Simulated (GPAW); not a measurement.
# SiC (Moissanite): convergence and level of theory in optics

Aim: to see which settings the spectrum of SiC (Moissanite) depends on, and what each costs.

Calculated with GPAW 26.7.0; DFT, PBE, plane-wave PAW (GPAW data sets), scalar-relativistic, RPA, optical limit.

Most raw output is cut from this account.

### Step 1. Set-up

It takes space group P6_3mc (No. 186, hexagonal). Conventional cell: a = 3.076 Å, b = 3.076 Å, c = 5.048 Å, α = 90.00°, β = 90.00°, γ = 120.00°. Nearest to Si lie 4 C at 1.87 to 1.94 Å. Nearest to C lie 4 Si at 1.87 to 1.94 Å. Farther neighbours are not listed.

As a file:

```
Si C
1.0
     3.07600    0.00000    0.00000
    -1.53800    2.66389    0.00000
     0.00000    0.00000    5.04800
Si C
2 2
Direct
  0.66667 0.33333 0.50000
  0.33333 0.66667 0.00000
  0.66667 0.33333 0.88500
  0.33333 0.66667 0.38500
```

### Step 2. Bands for the response

The response needs many more empty bands than the density does.

This step: DFT, PBE, plane-wave PAW (GPAW data sets), scalar-relativistic, bands at fixed density (GPAW 26.7.0).

nscf.py

```python
from ase.dft.bandgap import bandgap
from gpaw import GPAW, FermiDirac

calc = GPAW('gs.gpw').fixed_density(kpts={'size': (12, 12, 7), 'gamma': True}, nbands=39, convergence={'bands': 33},
                                    occupations=FermiDirac(0.001), txt='nscf.txt')
print('gap (eV)', bandgap(calc, output=None)[0])
print('direct gap (eV)', bandgap(calc, direct=True, output=None)[0])
print('top band over the Fermi level (eV)', min(calc.get_eigenvalues(kpt=k)[32] for k in range(len(calc.get_ibz_k_points()))) - calc.get_fermi_level())
calc.write('full.gpw', mode='all')
```

Launch:

```console
$ OMP_NUM_THREADS=1 python nscf.py
```

Elapsed: 2.2 min, on 1 thread of Arm Neoverse V1, shared host; peak memory 0.28 GiB.

This step gave:

- gap on the k-mesh: 2.314 eV
- direct gap on the mesh: 4.070 eV

### Step 3. Dielectric function, RPA

Local fields let the induced charge screen the field inside the cell, which as a rule lowers ε, most along directions where the density is uneven.

This step: DFT, PBE, plane-wave PAW (GPAW data sets), scalar-relativistic, RPA, optical limit (GPAW 26.7.0).

df.py

```python
from gpaw.response.df import DielectricFunction

df = DielectricFunction('full.gpw', frequencies={'type': 'nonlinear', 'domega0': 0.03, 'omega2': 8},
                        ecut=70,
                        eta=0.12,
                        nbands=33,
                        txt='df.txt')
for direction in ['x', 'z']:
    df.get_dielectric_function(xc='RPA', direction=direction, filename=f'df_{direction}.csv')
```

Launch:

```console
$ OMP_NUM_THREADS=1 python df.py
```

Run time: 14 s. Hardware: 1 thread; peak memory 0.29 GiB.

Read-outs, printed or worked out from the files:

- electronic dielectric constant ε∞, mean over x, y and z (by symmetry where fewer were run): 6.757
- main peak of Im epsilon, first axis: 6.274 eV

The Im ε has structure finer than the step of the table below, so its rows give means over 0.5 eV, whole bins alone (the curve runs from 0 to 14.0 eV). Peaks (eV: height): E ∥ x 6.28: 16.6, 7.38: 15.7; E ∥ z 5.22: 11.6, 5.82: 13.7, 6.33: 15.8.

Values under the direct gap are tails of Lorentzian lines. Im ε against photon energy; means over each step:

| photon energy (eV) | E ∥ x | E ∥ z |
| --- | --- | --- |
| 0.5 | 0.0121 | 0.0156 |
| 1.0 | 0.0250 | 0.0324 |
| 1.5 | 0.0397 | 0.0520 |
| 2.0 | 0.0575 | 0.0767 |
| 2.5 | 0.0807 | 0.110 |
| 3.0 | 0.113 | 0.161 |
| 3.5 | 0.164 | 0.247 |
| 4.0 | 0.256 | 0.436 |
| 4.5 | 0.545 | 1.32 |
| 5.0 | 1.83 | 7.00 |
| 5.5 | 4.53 | 10.3 |
| 6.0 | 12.2 | 13.2 |
| 6.5 | 14.4 | 14.9 |
| 7.0 | 13.9 | 14.5 |
| 7.5 | 13.5 | 13.6 |
| 8.0 | 10.7 | 11.1 |
| 8.5 | 9.90 | 8.54 |
| 9.0 | 9.68 | 7.95 |
| 9.5 | 6.80 | 5.92 |
| 10.0 | 5.75 | 5.05 |
| 10.5 | 4.94 | 4.30 |
| 11.0 | 4.71 | 3.79 |
| 11.5 | 3.44 | 2.80 |
| 12.0 | 3.05 | 3.06 |
| 12.5 | 2.26 | 2.55 |
| 13.0 | 2.30 | 2.36 |
| 13.5 | 2.11 | 1.80 |

### Step 4. ALDA kernel with scissors of 2 eV

The adiabatic LDA kernel adds short-range exchange and correlation to the response; in crystals it binds no excitons.

This step: DFT, PBE, plane-wave PAW (GPAW data sets), scalar-relativistic, linear-response TDDFT with the ALDA kernel, optical limit (GPAW 26.7.0).

df.py: that of step 3 with these lines changed.

```diff
@@ -6,4 +6,5 @@
                         nbands=33,
+                        eshift=2,
                         txt='df.txt')
 for direction in ['x', 'z']:
-    df.get_dielectric_function(xc='RPA', direction=direction, filename=f'df_{direction}.csv')
+    df.get_dielectric_function(xc='ALDA', direction=direction, filename=f'df_{direction}.csv')
```

Launch:

```console
$ OMP_NUM_THREADS=1 python df.py
```

Run time: 18 s. Hardware: 1 thread; peak memory 0.52 GiB.

Read-outs, printed or worked out from the files:

| Property | Result |
| --- | --- |
| electronic dielectric constant ε∞, mean over x, y and z (by symmetry where fewer were run) | 5.740 |
| main peak of Im epsilon, first axis | 8.252 eV |

The Im ε, E ∥ x has structure finer than the step of the table below, so its rows give means over 0.5 eV, whole bins alone (the curve runs from 0 to 14.0 eV). Peaks (eV: height): base run 6.28: 16.6, 7.38: 15.7; ALDA kernel with scissors of 2 eV 8.27: 18.5.

The runs together, line E ∥ x. Im ε, E ∥ x against photon energy; means over each step:

```
photon energy (eV)  base run  ALDA kernel with scissors of 2 eV
               0.5    0.0121                            0.00611
               1.0    0.0250                             0.0124
               1.5    0.0397                             0.0193
               2.0    0.0575                             0.0269
               2.5    0.0807                             0.0357
               3.0     0.113                             0.0463
               3.5     0.164                             0.0596
               4.0     0.256                             0.0768
               4.5     0.545                              0.100
               5.0      1.83                              0.135
               5.5      4.53                              0.189
               6.0      12.2                              0.292
               6.5      14.4                              0.621
               7.0      13.9                               2.09
               7.5      13.5                               5.29
               8.0      10.7                               14.1
               8.5      9.90                               15.7
               9.0      9.68                               15.1
               9.5      6.80                               13.8
              10.0      5.75                               11.1
              10.5      4.94                               10.1
              11.0      4.71                               9.71
              11.5      3.44                               6.69
              12.0      3.05                               5.63
              12.5      2.26                               4.86
              13.0      2.30                               4.50
              13.5      2.11                               3.34
```

ε∞ goes from 6.76 to 5.74 and the main peak goes from 6.27 to 8.25 eV, at about the same cost with the bands' step included (this step alone took 18 s, against 14 s). Kernel and scissors change together here, so their effects are mixed.

### Step 5. Outcome

| Item | Value |
| --- | --- |
| electronic dielectric constant ε∞, mean over x, y and z (by symmetry where fewer were run) (RPA) | 6.76 |
| main peak of Im epsilon, first axis | 6.27 eV |

What this shows: ε∞ moves in “ALDA kernel with scissors of 2 eV” (-15 %). On the mesh the gap is 2.31 eV and the least direct gap 4.07 eV, so on this mesh the band edges lie at different points. In the base spectrum excitons and phonon-assisted transitions are missing; PBE gaps are as a rule too small, which pulls the onset down and ε∞ up. The sum runs over mesh points, so small or evenly spaced maxima can still be ripples of the mesh.

[Machine, clock and banner lines and Python warnings are left out of the logs.]

[Logs are printed without paths, hosts, clocks, repeated set-up lines and the standing remarks that a program may print on its own settings, such as how far it seeks lower states.]

[Hosts, paths, dates, database ids (printed as entryN), source tags and the programs' standing remarks are cut or masked in the printed files.]
